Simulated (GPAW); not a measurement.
# Li K ELNES/XANES of Li2HN (R3m) from DFT, part 3 of 5

How do site, polarisation and core hole shape the Li K edge of Li2HN (R3m)?

GPAW 26.7.0; X-ray absorption from dipole matrix elements to empty bands, plane-wave PAW LDA.

So far. Step 4 (Spectrum without a core hole, Li atom 3): Main maxima below 24 eV (height): 2.1 eV (0.93), 6.4 eV (1.44), 8.6 eV (0.88), 12.0 eV (1.05) and 15.5 eV (1.64). 

### 6. Spectrum with FCH, Li atom 2

The holes are 7.2 Å apart. In GPAW the data set carries the hole's charge, so charge=0 means a charged cell and charge=-1 a neutral one. The excited electron is left out and a uniform background balances the charge. After the field has converged, empty bands are computed with the density fixed and the dipole matrix elements are summed.

The input, xas.py:

```python
import numpy as np
from ase import Atoms
from ase.parallel import parprint, paropen
from gpaw import GPAW, PW, FermiDirac, Mixer, MixerDif, setup_paths
from gpaw.test import gen
setup_paths.insert(0, '.')
gen('Li', name='fch1s', xcname='LDA', corehole=(1, 0, 1), write_xml=True)
from gpaw.mpi import world
world.barrier()

atoms = Atoms('N8Li16H8',
    cell=[[-7.20620342, 0, 0],
     [3.60310171, -6.24075522, 0],
     [3.60310171, 2.08025174, 6.06468245]],
    scaled_positions=[[0.024974, 0.012487, 0.037461],
     [0.524974, 0.512487, 0.537461],
     [0.524974, 0.012487, 0.537461],
     [0.024974, 0.012487, 0.537461],
     [0.524974, 0.512487, 0.037461],
     [0.524974, 0.012487, 0.037461],
     [0.024974, 0.512487, 0.037461],
     [0.024974, 0.512487, 0.537461],
     [0.252754, 0.126377, 0.379131],
     [0.752754, 0.626377, 0.879131],
     [0.752754, 0.126377, 0.879131],
     [0.252754, 0.126377, 0.879131],
     [0.752754, 0.626377, 0.379131],
     [0.752754, 0.126377, 0.379131],
     [0.252754, 0.626377, 0.379131],
     [0.252754, 0.626377, 0.879131],
     [0.71779, 0.358895, 0.076685],
     [0.21779, 0.858895, 0.576685],
     [0.21779, 0.358895, 0.576685],
     [0.71779, 0.358895, 0.576685],
     [0.21779, 0.858895, 0.076685],
     [0.21779, 0.358895, 0.076685],
     [0.71779, 0.858895, 0.076685],
     [0.71779, 0.858895, 0.576685],
     [0.911483, 0.4557415, 0.3672245],
     [0.411483, 0.9557415, 0.8672245],
     [0.411483, 0.4557415, 0.8672245],
     [0.911483, 0.4557415, 0.8672245],
     [0.411483, 0.9557415, 0.3672245],
     [0.411483, 0.4557415, 0.3672245],
     [0.911483, 0.9557415, 0.3672245],
     [0.911483, 0.9557415, 0.8672245]],
    pbc=True)
atoms.calc = calc = GPAW(legacy_gpaw=True, mode=PW(500), xc='LDA', setups={8: 'fch1s'},
    kpts={'size': (4, 4, 4), 'gamma': True}, occupations=FermiDirac(0.02),
    charge=0, mixer=Mixer(0.1, 5, 50), maxiter=150,
    convergence={'density': 0.0001}, txt='scf.txt')
energy = atoms.get_potential_energy() + calc.get_reference_energy()
ef = calc.get_fermi_level()
out = dict(energy=energy, fermi=ef, forces=atoms.get_forces().tolist())
parprint(f'all-electron energy {energy:.4f} eV, Fermi level {ef:.4f} eV')
ev = np.array([[calc.get_eigenvalues(k, s) for k in range(len(calc.get_ibz_k_points()))] for s in range(calc.get_number_of_spins())])
out['homo'], out['lumo'], out['counts'] = ev[ev < ef].max(), ev[ev > ef].min(), sorted(set((ev < ef).sum((0, 2)).tolist()))
out['filled'] = (ev[:, 0] < ef).sum(1).tolist()

from ase.units import Ha
from gpaw.xas import dipole_matrix_elements
nb = int(calc.get_number_of_electrons() / 2) + 165
top, nb = nb, nb + 8 + nb // 12
nscf = calc.fixed_density(kpts={'size': (5, 5, 5), 'gamma': True}, nbands=nb,
    convergence={'bands': top, 'eigenstates': 1e-5}, maxiter=60, txt='nscf.txt')
cell = atoms.cell.array
ops = [cell.T @ U.T @ np.linalg.inv(cell.T) for U in nscf.wfs.kd.symmetry.op_scc]
filled = [32]  # bands filled in the ground state, by spin
E = np.arange(-6, 34, 0.1)
fwhm = np.interp(E, [4, 25], [0.9, 3.5])
Y, X, zero, highest = 0, 0, 1e9, 1e9
for spin in range(nscf.get_number_of_spins()):
    wfs = nscf.wfs
    A = dipole_matrix_elements(wfs.setups[8])
    eps = np.zeros((wfs.kd.nibzkpts, nb))
    d = np.zeros((3, A.shape[1], wfs.kd.nibzkpts, nb), complex)
    for kpt in wfs.kpt_u:
        if kpt.s == spin and 8 in kpt.P_ani:
            eps[kpt.k] = kpt.eps_n * Ha
            d[:, :, kpt.k] = (kpt.weight * wfs.nspins / 2) ** 0.5 * np.inner(A, kpt.P_ani[8])
    world.sum(eps)
    world.sum(d)
    T = np.einsum('amkn,bmkn->abkn', d, d.conj()).real
    T = sum(np.einsum('ai,ijkn,bj->abkn', R, T, R) for R in ops) / len(ops)
    empty = np.ones_like(eps, bool) & (np.arange(nb) >= filled[spin])
    zero, highest = min(zero, eps[empty].min()), min(highest, eps[:, top - 1].min())
    lines = [(eps, T, empty)] if spin == 0 else lines + [(eps, T, empty)]
for eps, T, empty in lines:
    f = np.einsum('aakn->akn', T).reshape(3, -1)
    x = eps.ravel() - zero
    w = np.interp(x, E, fwhm) / 2.35482
    g = np.exp(-0.5 * ((E[:, None] - x) / w) ** 2) / (w * (2 * np.pi) ** 0.5)
    Y = Y + (f * empty.ravel()) @ g.T
    X = X + (f * ~empty.ravel()) @ g.T
out.update(E=E.round(2).tolist(), xas=Y.tolist(), xes=X.tolist(), zero=zero, valid=highest - zero, nk=len(eps), nb=nb)
for i in range(0, len(E), 10):
    parprint(f'{E[i]:7.2f}', *(f'{v:10.3e}' for v in Y[:, i]))
import json
with paropen('out.json', 'w') as f:
    json.dump(out, f)
```

The run is started by

```bash
> OMP_NUM_THREADS=1 mpirun -n 4 gpaw python xas.py
```

Numbers of over 12 decimals in the logs are rounded to 6 here.

The log of the run:

```text
Input parameters:
  convergence: {density: 0.0001}
  kpts: {gamma: True,
         size: (4, 4, 4)}
  maxiter: 150
  mixer: {backend: pulay,
          beta: 0.1,
          method: separate,
          nmaxold: 5,
          weight: 50}
  mode: {ecut: 500.0,
         name: pw}
  occupations: {fixmagmom: False,
                name: fermi-dirac,
                width: 0.02}
  setups: {8: fch1s}

Initialize ...

[... PAW data sets ...]

Reference energy: -14990.379349  # eV

Spin-paired calculation

[... convergence settings ...]
Symmetries present (total): 2
  [... symmetry matrices ...]

64 k-points: 4 x 4 x 4 Monkhorst-Pack grid + [1/8,1/8,1/8]
24 k-points in the irreducible part of the Brillouin zone
       k-points in crystal coordinates                weights
   0:     0.00000000    0.00000000    0.00000000          1/64
   1:     0.00000000    0.00000000    0.25000000          2/64
   2:     0.00000000    0.00000000    0.50000000          1/64
   3:     0.00000000    0.25000000   -0.25000000          2/64
   4:     0.00000000    0.25000000    0.00000000          2/64
   5:     0.00000000    0.25000000    0.25000000          2/64
   6:     0.00000000    0.25000000    0.50000000          2/64
   7:     0.00000000    0.50000000    0.00000000          1/64
   8:     0.00000000    0.50000000    0.25000000          2/64
   9:     0.00000000    0.50000000    0.50000000          1/64
          ...
  23:     0.50000000    0.50000000    0.50000000          2/64

Wave functions: Plane wave expansion
  Cutoff energy: 500.000 eV
  Number of coefficients (min, max): 6904, 6946
  Pulay-stress correction: 0.000000 eV/Ang^3 (de/decut=0.000000)
  Using FFTW library
  Wavefunction extrapolation:
    Improved wavefunction reuse through dual PAW basis

Occupation numbers: Fermi-Dirac:
  width: 0.0200  # eV

Eigensolver
   Davidson(niter=2)

Densities:
  Coarse grid: 40*40*40 grid
  Fine grid: 80*80*80 grid
  Total Charge: 1.000000

Density mixing:
  Method: separate
  Backend: pulay
  Linear mixing parameter: 0.1
  old densities: 5
  Width of damping distribution: 1.1
  Damping of long wavelength oscillations: 50

[... Hamiltonian set-up ...]
Number of atoms: 32
Number of atomic orbitals: 104
Number of bands in calculation: 43
Number of valence electrons: 64
Bands to converge: occupied

... initialized

Initializing position-dependent things.

Density initialized from atomic densities
Creating initial wave functions:
  43 bands from LCAO basis set

               Li       Li
              H   Li   H   Li
               N        N
              Li H     Li H
          Li      NLi      N
         H       Li       Li
          N  Li    N  Li
         Li H     Li H
             N        N
            Li       Li

Atomic positions and initial magnetic moments

Positions:
   0 N      0.000000    0.000000    0.227189    ( 0.0000,  0.0000,  0.0000)
   1 N     -0.000000   -2.080252    3.259530    ( 0.0000,  0.0000,  0.0000)
   2 N     -1.801551    1.040126    3.259530    ( 0.0000,  0.0000,  0.0000)
   3 N      1.801551    1.040126    3.259530    ( 0.0000,  0.0000,  0.0000)
   4 N     -1.801551   -3.120378    0.227189    ( 0.0000,  0.0000,  0.0000)
   5 N     -3.603102    0.000000    0.227189    ( 0.0000,  0.0000,  0.0000)
   6 N      1.801551   -3.120378    0.227189    ( 0.0000,  0.0000,  0.0000)
[...]
29 H      0.000000   -2.080252    2.227100    ( 0.0000,  0.0000,  0.0000)
  30 H     -1.801551   -5.200629    2.227100    ( 0.0000,  0.0000,  0.0000)
  31 H      0.000000   -4.160503    5.259441    ( 0.0000,  0.0000,  0.0000)

Unit cell:
           periodic     x           y           z      points  spacing
  1. axis:    yes   -7.206203    0.000000    0.000000    40     0.1287
  2. axis:    yes    3.603102   -6.240755    0.000000    40     0.1476
  3. axis:    yes    3.603102    2.080252    6.064682    40     0.1516

  Lengths:   7.206203   7.206203   7.354601
  Angles:   90.000000 119.334746 120.000000

Effective grid spacing dv^(1/3) = 0.1621

iter:   1  -165.232543
iter:   2  -161.407965   -0.94  -0.66
iter:   3  -157.511457   -0.59  -0.76
iter:   4  -156.996394   -1.67  -1.03
iter:   5  -156.922243   -2.20  -1.30
iter:   6  -156.856062   -2.46  -1.87
iter:   7  -156.850751   -3.26  -2.21
iter:   8  -156.850775c  -3.96  -2.52
iter:   9  -156.850007c  -3.61  -2.57
iter:  10  -156.849515c  -4.67  -2.81
iter:  11  -156.849787c  -4.48  -3.16
iter:  12  -156.849622c  -4.32  -3.06
iter:  13  -156.849494c  -5.16  -3.15
iter:  14  -156.849497c  -5.96  -3.76
iter:  15  -156.849497c  -6.19  -3.87
iter:  16  -156.849494c  -6.94  -3.96
iter:  17  -156.849494c  -7.41c -4.36c

Converged after 17 iterations.

Dipole moment: (3.703290, 3.333311, -29.958143) |e|*Ang

Energy contributions relative to reference atoms: (reference = -14990.379349)

Kinetic:        +95.649102
Potential:      -98.379657
External:        +0.000000
XC:            -153.504713
Entropy (-ST):   -0.000000
Local:           -0.614227
SIC:             +0.000000
--------------------------
Free energy:   -156.849494
Extrapolated:  -156.849494

Showing only first 2 kpts
 Kpt  Band  Eigenvalues  Occupancy
  0    30      1.77598    2.00000
  0    31      1.77600    2.00000
  0    32      3.54704    0.00000
  0    33      3.95916    0.00000

  1    30      1.70796    2.00000
  1    31      1.70798    2.00000
  1    32      4.04597    0.00000
[...]
Fermi level: 2.23044

Gap: 1.771 eV
Transition (v -> c):
  (s=0, k=0, n=31, [0.00, 0.00, 0.00]) -> (s=0, k=0, n=32, [0.00, 0.00, 0.00])
No difference between direct/indirect transitions

Forces in eV/Ang:
  0 N     0.00000   -0.00000    2.06933
  1 N     0.00000    1.48080   -0.47038
  2 N     1.28238   -0.74038   -0.47037
  3 N    -1.28238   -0.74038   -0.47037
  4 N    -0.03409    0.01969    0.32420
  5 N     0.00000   -0.03936    0.32420
  6 N     0.03409    0.01969    0.32420
[...]
29 H     0.00000   -0.49126   -0.32230
 30 H     0.42544    0.24563   -0.32230
 31 H     0.00000   -0.00000    0.36686
Scalar-relativistic atomic LDA calculation for Li (Lithium, Z=3)
Core hole in 1s state (1s occupation: 1.0)
300 radial gridpoints.
|------------------------------------------------|
|------------------------------------------------|
[... the atom generator's iteration count ...]

Energy contributions:
-------------------------
Kinetic:       +4.802428
XC:            -0.868730
Potential:     -8.792701
-------------------------
Total:         -4.859003

state      eigenvalue         ekin         rmax
-----------------------------------------------
1s^1.0 :    -3.111117     4.172383        0.342
2s^1.0 :    -0.451969     0.630045        2.146
2p^0.0 :    -0.373048     0.566752        1.896
-----------------------------------------------
(units: Bohr and Hartree)

Generating PAW setup
Kinetic energy of the core from tauc = 4.172937
Cutoffs:
rc(s)=2.000
rc(p)=2.000
rc(d)=2.000
rc(vbar)=1.800
rc(comp)=2.000
rc(nct)=2.000

Kinetic energy of the core states: 4.172383
Charge: 1.0
Core electrons: 1.0
Valence electrons: 1.0
Pseudo-core charge: 0.040575
Shape function alpha=2.500
Pseudo-electron charge 1.068451
state    eigenvalue         norm
--------------------------------
2s(1) :    -0.451969     1.027876
*s    :     0.548031
2p(0) :    -0.373048     0.945113
*p    :     0.626952
*d    :     0.000000
--------------------------------

Diagonalizing with gridspacing h=0.050

state   all-electron     PAW
-------------------------------
2s:      -0.451969    -0.451984
2p:      -0.373048    -0.373160
*d:                   -0.093511
*f:                   -0.020693
-------------------------------
all-electron energy -15147.2288 eV, Fermi level 2.2304 eV
[...]
31.00  1.311e-03  1.311e-03  1.054e-03
  32.00  1.386e-03  1.386e-03  1.094e-03
  33.00  1.401e-03  1.401e-03  1.160e-03
```

Wall time 7.6 min (4 MPI ranks of Arm Neoverse V2, shared host); peak memory 0.87 GiB; 31 min of CPU time.

The Li K spectrum, Li atom 2, full core hole (charged cell) (energy from the lowest empty level; intensity scaled to a mean of 1 over the first 20 eV; polarised curves are means over the symmetry-equivalent atoms):

| E (eV) | isotropic | ε ⊥ c | ε ∥ c |
| --- | --- | --- | --- |
| -2.0 | 0.00 | 0.00 | 0.00 |
| -1.0 | 0.00 | 0.00 | 0.00 |
| 0.0 | 0.11 | 0.11 | 0.10 |
| 1.0 | 1.59 | 1.99 | 0.79 |
| 2.0 | 1.29 | 1.54 | 0.80 |
| 3.0 | 1.07 | 0.58 | 2.07 |
| 4.0 | 2.70 | 2.66 | 2.78 |
| 5.0 | 1.97 | 2.75 | 0.41 |
| 6.0 | 1.54 | 1.61 | 1.38 |
| 7.0 | 0.88 | 0.48 | 1.69 |
| 8.0 | 0.93 | 0.60 | 1.57 |
| 9.0 | 0.52 | 0.39 | 0.78 |
| 10.0 | 0.35 | 0.30 | 0.43 |
| 11.0 | 0.65 | 0.51 | 0.92 |
| 12.0 | 0.95 | 0.76 | 1.33 |
| 13.0 | 1.13 | 1.04 | 1.31 |
| 14.0 | 1.10 | 1.19 | 0.92 |
| 15.0 | 0.82 | 0.92 | 0.62 |
| 16.0 | 0.59 | 0.63 | 0.52 |
| 17.0 | 0.50 | 0.52 | 0.46 |
| 18.0 | 0.47 | 0.50 | 0.41 |
| 19.0 | 0.47 | 0.51 | 0.40 |
| 20.0 | 0.46 | 0.47 | 0.43 |
| 21.0 | 0.40 | 0.38 | 0.43 |
| 22.0 | 0.35 | 0.33 | 0.39 |
| 23.0 | 0.34 | 0.33 | 0.37 |
| 24.0 | 0.35 | 0.35 | 0.36 |
| 25.0 | 0.37 | 0.39 | 0.34 |
| 26.0 | 0.39 | 0.42 | 0.33 |
| 27.0 | 0.40 | 0.44 | 0.32 |
| 28.0 | 0.40 | 0.44 | 0.32 |
| 29.0 | 0.38 | 0.41 | 0.33 |
| 30.0 | 0.38 | 0.40 | 0.33 |
| 31.0 | 0.39 | 0.42 | 0.34 |

Main maxima below 24 eV (height): 1.4 eV (1.98), 3.9 eV (2.76), 5.4 eV (2.19), 7.9 eV (0.93) and 13.4 eV (1.16). 

The hole costs E(hole) − E(ground) = 54.54 eV, and the lowest empty level of the hole cell on the spectrum's mesh lies at 3.55 eV, which puts the zero at 58.08 eV. One term is added: -3.34 eV, since the hole is spin-paired here and a spin-polarised one costs that much less in the free atom (computed apart). The photon energy is then 54.74 eV. The tabulated edge of the element is 54.7 eV. The functional and the charged cell's background leave an error in such absolute values: in the free atom LDA prices this hole 1.0 eV below PBE (computed apart), and PBE is itself good to a few eV.

### 7. Spectrum with FCH, Li atom 3

The holes are 7.2 Å apart. The excited electron is left out and a uniform background balances the charge. After the field has converged, empty bands are computed with the density fixed and the dipole matrix elements are summed.

Edit xas.py of step 6 so:

```diff
@@ -47,3 +47,3 @@
     pbc=True)
-atoms.calc = calc = GPAW(legacy_gpaw=True, mode=PW(500), xc='LDA', setups={8: 'fch1s'},
+atoms.calc = calc = GPAW(legacy_gpaw=True, mode=PW(500), xc='LDA', setups={16: 'fch1s'},
     kpts={'size': (4, 4, 4), 'gamma': True}, occupations=FermiDirac(0.02),
@@ -73,3 +73,3 @@
     wfs = nscf.wfs
-    A = dipole_matrix_elements(wfs.setups[8])
+    A = dipole_matrix_elements(wfs.setups[16])
     eps = np.zeros((wfs.kd.nibzkpts, nb))
@@ -77,5 +77,5 @@
     for kpt in wfs.kpt_u:
-        if kpt.s == spin and 8 in kpt.P_ani:
+        if kpt.s == spin and 16 in kpt.P_ani:
             eps[kpt.k] = kpt.eps_n * Ha
-            d[:, :, kpt.k] = (kpt.weight * wfs.nspins / 2) ** 0.5 * np.inner(A, kpt.P_ani[8])
+            d[:, :, kpt.k] = (kpt.weight * wfs.nspins / 2) ** 0.5 * np.inner(A, kpt.P_ani[16])
     world.sum(eps)
```

The log of the run:

```text
Input parameters:
  convergence: {density: 0.0001}
  kpts: {gamma: True,
         size: (4, 4, 4)}
  maxiter: 150
  mixer: {backend: pulay,
          beta: 0.1,
          method: separate,
          nmaxold: 5,
          weight: 50}
  mode: {ecut: 500.0,
         name: pw}
  occupations: {fixmagmom: False,
                name: fermi-dirac,
                width: 0.02}
  setups: {16: fch1s}

Initialize ...

[...]
*p    :     0.626952
*d    :     0.000000
--------------------------------

Diagonalizing with gridspacing h=0.050

state   all-electron     PAW
-------------------------------
2s:      -0.451969    -0.451984
2p:      -0.373048    -0.373160
*d:                   -0.093511
*f:                   -0.020693
-------------------------------
all-electron energy -15147.8090 eV, Fermi level 2.2542 eV
[...]
32.00  1.062e-03  1.062e-03  8.022e-04
  33.00  1.101e-03  1.101e-03  8.693e-04
[key lines of the parts left out:]
Converged after 18 iterations.
Dipole moment: (2.815396, 1.781192, -31.553403) |e|*Ang
Free energy:   -157.429637
Fermi level: 2.25415
```

It took 7.7 min on 4 MPI ranks; peak memory 0.87 GiB.

The Li K spectrum, Li atom 3, full core hole (charged cell) (energy from the lowest empty level; intensity scaled to a mean of 1 over the first 20 eV; polarised curves are means over the symmetry-equivalent atoms):

| E (eV) | isotropic | ε ⊥ c | ε ∥ c |
| --- | --- | --- | --- |
| -2.0 | 0.00 | 0.00 | 0.00 |
| -1.4 | 0.00 | 0.00 | 0.00 |
| -0.8 | 0.01 | 0.00 | 0.03 |
| -0.2 | 0.35 | 0.00 | 1.04 |
| 0.4 | 1.89 | 0.02 | 5.63 |
| 1.0 | 1.56 | 0.13 | 4.43 |
| 1.6 | 0.51 | 0.39 | 0.75 |
| 2.2 | 0.54 | 0.57 | 0.48 |
| 2.8 | 0.44 | 0.40 | 0.50 |
| 3.4 | 0.47 | 0.50 | 0.40 |
| 4.0 | 1.70 | 2.24 | 0.64 |
| 4.6 | 2.47 | 3.29 | 0.84 |
| 5.2 | 2.17 | 2.88 | 0.75 |
| 5.8 | 1.56 | 2.15 | 0.38 |
| 6.4 | 1.02 | 1.35 | 0.36 |
| 7.0 | 0.58 | 0.68 | 0.39 |
| 7.6 | 0.50 | 0.55 | 0.40 |
| 8.2 | 0.59 | 0.63 | 0.52 |
| 8.8 | 0.68 | 0.66 | 0.72 |
| 9.4 | 0.72 | 0.68 | 0.80 |
| 10.0 | 0.78 | 0.82 | 0.70 |
| 10.6 | 0.98 | 1.14 | 0.66 |
| 11.2 | 1.19 | 1.39 | 0.79 |
| 11.8 | 1.25 | 1.38 | 0.99 |
| 12.4 | 1.25 | 1.29 | 1.17 |
| 13.0 | 1.32 | 1.31 | 1.34 |
| 13.6 | 1.35 | 1.32 | 1.42 |
| 14.2 | 1.25 | 1.22 | 1.32 |
| 14.8 | 1.06 | 1.04 | 1.11 |
| 15.4 | 0.88 | 0.86 | 0.92 |
| 16.0 | 0.76 | 0.72 | 0.85 |
| 16.6 | 0.71 | 0.63 | 0.86 |
| 17.2 | 0.68 | 0.57 | 0.89 |
| 17.8 | 0.63 | 0.52 | 0.87 |
| 18.4 | 0.58 | 0.47 | 0.81 |
| 19.0 | 0.54 | 0.43 | 0.74 |
| 19.6 | 0.49 | 0.39 | 0.69 |
| 20.2 | 0.44 | 0.34 | 0.64 |
| 20.8 | 0.39 | 0.29 | 0.60 |
| 21.4 | 0.34 | 0.24 | 0.54 |
| 22.0 | 0.31 | 0.21 | 0.49 |
| 22.6 | 0.28 | 0.21 | 0.44 |
| 23.2 | 0.28 | 0.22 | 0.40 |
| 23.8 | 0.28 | 0.24 | 0.36 |
| 24.4 | 0.29 | 0.27 | 0.35 |
| 25.0 | 0.31 | 0.30 | 0.34 |
| 25.6 | 0.33 | 0.33 | 0.33 |
| 26.2 | 0.35 | 0.35 | 0.33 |
| 26.8 | 0.35 | 0.36 | 0.32 |
| 27.4 | 0.34 | 0.36 | 0.31 |
| 28.0 | 0.33 | 0.34 | 0.30 |
| 28.6 | 0.31 | 0.33 | 0.28 |
| 29.2 | 0.30 | 0.32 | 0.27 |
| 29.8 | 0.30 | 0.32 | 0.26 |
| 30.4 | 0.30 | 0.32 | 0.25 |
| 31.0 | 0.30 | 0.33 | 0.25 |
| 31.6 | 0.31 | 0.34 | 0.25 |

Main maxima below 24 eV (height): 0.6 eV (2.19), 4.7 eV (2.48) and 13.5 eV (1.35). 

The hole costs E(hole) − E(ground) = 53.95 eV, and the lowest empty level of the hole cell on the spectrum's mesh lies at 3.31 eV, which puts the zero at 57.26 eV. With the free-atom term of -3.34 eV for this edge, the photon energy is 53.92 eV.

(Continued in part 4 of 5.)

[Banner, clock and machine lines of the logs are left out without a mark of their own.]

[Logs are printed without paths, hosts, clocks, repeated set-up lines and the standing remarks that a program may print on its own settings, such as how far it seeks lower states.]

[Hosts, paths, dates, database ids (printed as entryN), source tags and the programs' standing remarks are cut or masked in the printed files.]

[Lists of maxima count a maximum above −3 eV only where it reaches 4 % of the highest in the window and stands out from its surroundings by 2 % of it (1.5 % where it reaches 55 %); shoulders and weaker maxima are passed over, and of the rest the first, up to two pre-edge ones and the few strongest are named.]
